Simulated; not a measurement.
# Optical spectrum of LaSb, level by level

Settings are changed, step by step, from a base run on LaSb.

Main program and level: unnamed code; DFT, PBE, plane-wave PAW, default files, scalar-relativistic, independent-particle optical response without local fields.

This is a report of a sequence of runs, with most program output left out.

## Step 1: Starting point

It takes space group Fm-3m (No. 225, cubic). The conventional cell has a = 6.490 Å, b = 6.490 Å, c = 6.490 Å, α = 90.00°, β = 90.00°, γ = 90.00°. Nearest to La lie 6 Sb at 3.25 Å. Sb has 6 La at 3.25 Å nearest. Farther neighbours are not listed.

## Step 2: Spectrum

With the density converged, the vertical transitions are summed over the zone.

The input, input.yaml:

```yaml
crystal:
  lattice:
    - [0.0, 3.245, 3.245]
    - [3.245, 0.0, 3.245]
    - [3.245, 3.245, 0.0]
  atoms:
    - { symbol: La, position: [0.0, 0.0, 0.0] }
    - { symbol: Sb, position: [0.5, 0.5, 0.5] }
kpoints:
  mp_grid: { grid: [8, 8, 8] }
scf:
  occupations: { method: fermi_dirac, width: 0.1 }
hamiltonian:
  xc: pbe
  pseudopotentials: { kind: paw }
output:
  optics:
    e_range: [0, 30]
    de: 0.05
    sigma: 0.2
    drude_damping: 0.1
    nscf_kmesh: { grid: [11, 11, 11] }
    bands: auto
```

Launch:

```console
> dft run input.yaml --threads 2 --pin off --max-ram 5120MiB --backend cpu --events-out ev --progress --plain --runs-dir out
```

The job ended after 1.8 min (2 threads of Intel Xeon 6975P-C (Granite Rapids), shared host; peak memory 1.3 GiB; 3.3 min of CPU time).

Numbers from this step:

| Quantity | Value |
| --- | --- |
| main peak of the optical conductivity above 1 eV, first axis | 20.23 eV |
| centre of weight of the strongest loss peak in the window | 22.58 eV |
| Drude plasma energy, first axis | 1.716 eV |
| bands summed | 66 |
| spectra valid up to | 32.81 eV |
| program's estimate of the k-sum error in Im epsilon | 0.03 % |
| electrons in the f-sum | 23.92 |

The Im ε, any direction has structure finer than the step of the table below, so its rows give means over 1 eV, whole bins alone (the curve runs from 0.3 to 30 eV). Peaks (eV: height): 3.2: 13.2, 4.7: 11.5, 20.2: 2.93.

Table of Im ε, any direction by photon energy; means over each step:

| photon energy (eV) | Im ε, any direction |
| --- | --- |
| 1 | 14.4 |
| 2 | 11.2 |
| 3 | 12.5 |
| 4 | 9.63 |
| 5 | 10.5 |
| 6 | 5.94 |
| 7 | 3.81 |
| 8 | 1.34 |
| 9 | 1.06 |
| 10 | 1.52 |
| 11 | 1.33 |
| 12 | 0.763 |
| 13 | 0.532 |
| 14 | 0.228 |
| 15 | 0.174 |
| 16 | 0.174 |
| 17 | 0.658 |
| 18 | 1.15 |
| 19 | 1.51 |
| 20 | 2.63 |
| 21 | 1.15 |
| 22 | 0.456 |
| 23 | 0.319 |
| 24 | 0.282 |
| 25 | 0.434 |
| 26 | 0.278 |
| 27 | 0.145 |
| 28 | 0.166 |
| 29 | 0.121 |

## Step 3: Bands of the ground state alone

The geometry of step 2 again, with the band count changed.

How many empty bands does the window need?

input.yaml, as its differences from that of step 2:

```diff
@@ -12,2 +12,3 @@
   occupations: { method: fermi_dirac, width: 0.1 }
+  n_extra_bands: 10
 hamiltonian:
@@ -22,2 +23,2 @@
     nscf_kmesh: { grid: [11, 11, 11] }
-    bands: auto
+    bands: scf
```

Run time: 43 s. Hardware: 2 threads; peak memory 0.74 GiB; 85 s of CPU time.

Numbers from this step:

```
Drude plasma energy, first axis                     : 1.718 eV
bands summed                                        : 23
spectra valid up to                                 : 2.298 eV
program's estimate of the k-sum error in Im epsilon : 0.37 %
electrons in the f-sum                              : 8.802
```

The runs together. Table of Im ε by photon energy; read off at these points:

| photon energy (eV) | base run | bands of the ground state alone |
| --- | --- | --- |
| 1.0 | 15.0 | 15.1 |
| 2.0 | 10.7 | 10.8 |
| 3.0 | 12.8 | - |
| 3.2 | 13.2 | - |
| 4.0 | 8.68 | - |
| 4.6 | 11.5 | - |
| 5.0 | 10.7 | - |
| 6.0 | 5.64 | - |
| 6.2 | 6.49 | - |
| 7.0 | 3.40 | - |
| 8.0 | 1.35 | - |
| 9.0 | 0.876 | - |
| 10.0 | 1.44 | - |
| 11.0 | 1.47 | - |
| 12.0 | 0.661 | - |
| 13.0 | 0.561 | - |
| 14.0 | 0.178 | - |
| 15.0 | 0.165 | - |
| 16.0 | 0.142 | - |
| 17.0 | 0.654 | - |
| 18.0 | 1.20 | - |
| 19.0 | 1.41 | - |
| 20.0 | 2.64 | - |
| 20.2 | 2.93 | - |
| 21.0 | 1.01 | - |
| 22.0 | 0.403 | - |
| 23.0 | 0.331 | - |
| 24.0 | 0.208 | - |
| 25.0 | 0.441 | - |
| 26.0 | 0.284 | - |
| 27.0 | 0.128 | - |
| 28.0 | 0.162 | - |
| 29.0 | 0.102 | - |
| 30.0 | 0.115 | - |

The Drude plasma energy along the first axis stays at 1.72 eV, in 40 % of the base run's time.

## Step 4: Spin-orbit coupling

Does spin-orbit coupling matter here? It needs spinor wave functions, so it costs several times more.

This step: DFT, PBE, plane-wave PAW, default files, with spin-orbit coupling, independent-particle optical response without local fields.

input.yaml, the sections that differ from step 3:

```yaml
scf:
  occupations: { method: fermi_dirac, width: 0.1 }
hamiltonian:
  xc: pbe
  pseudopotentials: { kind: paw_fr }
magnetization:
  noncollinear: true
  spin_orbit: true
output:
  optics:
    e_range: [0, 15]
    de: 0.05
    sigma: 0.2
    drude_damping: 0.1
    nscf_kmesh: { grid: [11, 11, 11] }
    bands: { spectra_wanted_up_to: 15 }
# crystal, kpoints: as in step 3
```

Run time: 6.6 min. Hardware: 2 threads; peak memory 2.3 GiB; 9.8 min of CPU time.

Read-outs, printed or worked out from the files:

```
main peak of the optical conductivity above 1 eV, first axis : 5.016 eV
Drude plasma energy, first axis                              : 1.728 eV
bands summed                                                 : 88
spectra valid up to                                          : 20.91 eV
program's estimate of the k-sum error in Im epsilon          : 0.18 %
electrons in the f-sum                                       : 18.52
```

The runs together. The Im ε by photon energy; read off at these points:

| photon energy (eV) | base run | spin-orbit coupling |
| --- | --- | --- |
| 1.0 | 15.0 | 14.5 |
| 2.0 | 10.7 | 10.7 |
| 3.0 | 12.8 | 12.7 |
| 3.2 | 13.2 | 12.5 |
| 4.0 | 8.68 | 8.84 |
| 4.6 | 11.5 | 11.1 |
| 5.0 | 10.7 | 10.7 |
| 6.0 | 5.64 | 5.49 |
| 6.2 | 6.49 | 6.45 |
| 7.0 | 3.40 | 3.51 |
| 8.0 | 1.35 | 1.35 |
| 9.0 | 0.876 | 0.914 |
| 10.0 | 1.44 | 1.48 |
| 11.0 | 1.47 | 1.41 |
| 12.0 | 0.661 | 0.677 |
| 13.0 | 0.561 | 0.536 |
| 14.0 | 0.178 | 0.199 |
| 15.0 | 0.165 | 0.180 |
| 16.0 | 0.142 | - |
| 17.0 | 0.654 | - |
| 18.0 | 1.20 | - |
| 19.0 | 1.41 | - |
| 20.0 | 2.64 | - |
| 20.2 | 2.93 | - |
| 21.0 | 1.01 | - |
| 22.0 | 0.403 | - |
| 23.0 | 0.331 | - |
| 24.0 | 0.208 | - |
| 25.0 | 0.441 | - |
| 26.0 | 0.284 | - |
| 27.0 | 0.128 | - |
| 28.0 | 0.162 | - |
| 29.0 | 0.102 | - |
| 30.0 | 0.115 | - |

The Drude plasma energy along the first axis goes from 1.72 to 1.73 eV, at 3.7 times the base run's time.

## Step 5: Settings drawn wide

The geometry of step 2 again, with the k-mesh and the dispersion term changed.

A run with unusual but legal settings.

This step: DFT, PBE, plane-wave PAW, default files, scalar-relativistic, independent-particle optical response without local fields.

input.yaml, the sections that differ from step 4:

```yaml
kpoints:
  mp_grid: { grid: [10, 10, 10] }
hamiltonian:
  xc: pbe
  pseudopotentials: { kind: paw }
  dispersion: d4
output:
  optics:
    e_range: [0, 30]
    de: 0.05
    sigma: 0.2
    drude_damping: 0.1
    nscf_kmesh: { grid: [11, 11, 11] }
    bands: auto
# crystal, scf: as in step 4
# magnetization: removed
```

Elapsed: 81 s, on 2 threads; peak memory 1.3 GiB; 2.7 min of CPU time.

Read-outs, printed or worked out from the files:

```
main peak of the optical conductivity above 1 eV, first axis : 20.23 eV
Drude plasma energy, first axis                              : 1.716 eV
bands summed                                                 : 66
spectra valid up to                                          : 32.81 eV
program's estimate of the k-sum error in Im epsilon          : 0.03 %
electrons in the f-sum                                       : 23.92
```

The Im ε has structure finer than the step of the table below, so its rows give means over 1 eV, whole bins alone (the curve runs from 0.3 to 30 eV). Peaks (eV: height): base run 3.2: 13.2, 4.7: 11.5, 20.2: 2.93; settings drawn wide 3.2: 13.2, 4.7: 11.5, 20.2: 2.93.

The runs together. Table of Im ε by photon energy; means over each step:

| photon energy (eV) | base run | settings drawn wide |
| --- | --- | --- |
| 1 | 14.4 | 14.4 |
| 2 | 11.2 | 11.2 |
| 3 | 12.5 | 12.5 |
| 4 | 9.63 | 9.63 |
| 5 | 10.5 | 10.5 |
| 6 | 5.94 | 5.94 |
| 7 | 3.81 | 3.81 |
| 8 | 1.34 | 1.34 |
| 9 | 1.06 | 1.06 |
| 10 | 1.52 | 1.52 |
| 11 | 1.33 | 1.33 |
| 12 | 0.763 | 0.763 |
| 13 | 0.532 | 0.532 |
| 14 | 0.228 | 0.228 |
| 15 | 0.174 | 0.174 |
| 16 | 0.174 | 0.174 |
| 17 | 0.658 | 0.658 |
| 18 | 1.15 | 1.15 |
| 19 | 1.51 | 1.51 |
| 20 | 2.63 | 2.63 |
| 21 | 1.15 | 1.15 |
| 22 | 0.456 | 0.456 |
| 23 | 0.319 | 0.319 |
| 24 | 0.282 | 0.282 |
| 25 | 0.434 | 0.434 |
| 26 | 0.278 | 0.278 |
| 27 | 0.145 | 0.145 |
| 28 | 0.166 | 0.166 |
| 29 | 0.121 | 0.121 |

The conductivity's main peak above 1 eV stays at 20.2 eV, the Drude plasma energy along the first axis stays at 1.72 eV and the centre of weight of the strongest loss peak stays at 22.6 eV, in 76 % of the base run's time.

## Step 6: Settings drawn wide

input.yaml, the sections that differ from step 5:

```yaml
kpoints:
  mp_grid: { grid: [8, 8, 8] }
scf:
  occupations: { method: fermi_dirac, width: 0.1 }
  algorithm: density_mixing
hamiltonian:
  xc: pbe
  pseudopotentials: { kind: paw }
  hubbard: { sites: [{ species: La, l: f, u_eff: 1.0 }], double_counting: amf }
# crystal, output: as in step 5
```

The job ended after 84 s (2 threads; peak memory 1.4 GiB; 2.7 min of CPU time).

Read-outs, printed or worked out from the files:

* Drude plasma energy, first axis: 1.713 eV

The Im ε has structure finer than the step of the table below, so its rows give means over 1 eV, whole bins alone (the curve runs from 0.3 to 30 eV). Peaks (eV: height): base run 3.2: 13.2, 4.7: 11.5, 20.2: 2.93; settings drawn wide 3.2: 13.2, 4.7: 11.5, 20.2: 2.93.

The runs together. Im ε against photon energy; means over each step:

| photon energy (eV) | base run | settings drawn wide |
| --- | --- | --- |
| 1 | 14.4 | 14.4 |
| 2 | 11.2 | 11.2 |
| 3 | 12.5 | 12.5 |
| 4 | 9.63 | 9.64 |
| 5 | 10.5 | 10.5 |
| 6 | 5.94 | 5.95 |
| 7 | 3.81 | 3.81 |
| 8 | 1.34 | 1.34 |
| 9 | 1.06 | 1.06 |
| 10 | 1.52 | 1.52 |
| 11 | 1.33 | 1.33 |
| 12 | 0.763 | 0.763 |
| 13 | 0.532 | 0.532 |
| 14 | 0.228 | 0.228 |
| 15 | 0.174 | 0.174 |
| 16 | 0.174 | 0.174 |
| 17 | 0.658 | 0.659 |
| 18 | 1.15 | 1.15 |
| 19 | 1.51 | 1.50 |
| 20 | 2.63 | 2.63 |
| 21 | 1.15 | 1.15 |
| 22 | 0.456 | 0.456 |
| 23 | 0.319 | 0.319 |
| 24 | 0.282 | 0.282 |
| 25 | 0.434 | 0.434 |
| 26 | 0.278 | 0.278 |
| 27 | 0.145 | 0.145 |
| 28 | 0.166 | 0.166 |
| 29 | 0.121 | 0.121 |

The conductivity's main peak above 1 eV stays at 20.2 eV, the Drude plasma energy along the first axis hardly moves (1.716 to 1.713 eV) and the centre of weight of the strongest loss peak stays at 22.6 eV, in 79 % of the base run's time.

## Step 7: Runs side by side

Times are for 2 threads of Intel Xeon 6975P-C (Granite Rapids), shared host. The series side by side:

| no. | run | Drude plasma energy, first axis (eV) | time | memory (GiB) |
| --- | --- | --- | --- | --- |
| 1 | spectrum | 1.716 | 1.8 min | 1.3 |
| 2 | bands of the ground state alone | 1.718 | 43 s | 0.74 |
| 3 | spin-orbit coupling | 1.728 | 6.6 min | 2.3 |
| 4 | settings drawn wide | 1.716 | 81 s | 1.3 |
| 5 | settings drawn wide | 1.713 | 84 s | 1.4 |

## Step 8: Results

```json
{
  "main peak of the optical conductivity above 1 eV, first axis": "20.2 eV",
  "Drude plasma energy, first axis": "1.72 eV",
  "centre of weight of the strongest loss peak in the window, first axis": "22.6 eV"
}
```

In words: The Drude plasma energy along the first axis changes by under 1 % in “spin-orbit coupling”, “settings drawn wide”, “bands of the ground state alone” and “settings drawn wide”. Along x the bare Drude plasma energy is 1.7 eV; Re ε first rises through zero at 0.32 eV, far lower, because interband transitions screen the carriers. Im ε is 20 there, so the loss peak at that energy is weak. In the base run ε includes the program's bounded estimate of what the bands above those summed add. The carriers' damping of 0.1 eV is typed, not computed; at 0.8 eV the carriers give 4 % of Im ε along the first axis; the rest comes from the sum over bands, which at low energy also holds close bands and the noise of the mesh. Spin-orbit coupling is left out of the base run although heavy atoms are present. The Fermi-Dirac width of 0.1 eV acts as an electron temperature of 1200 K in the carriers' term.

[Logs are printed without paths, hosts, clocks, repeated set-up lines and the standing remarks that a program may print on its own settings, such as how far it seeks lower states.]

[Hosts, paths, dates, database ids (printed as entryN), source tags and the programs' standing remarks are cut or masked in the printed files.]
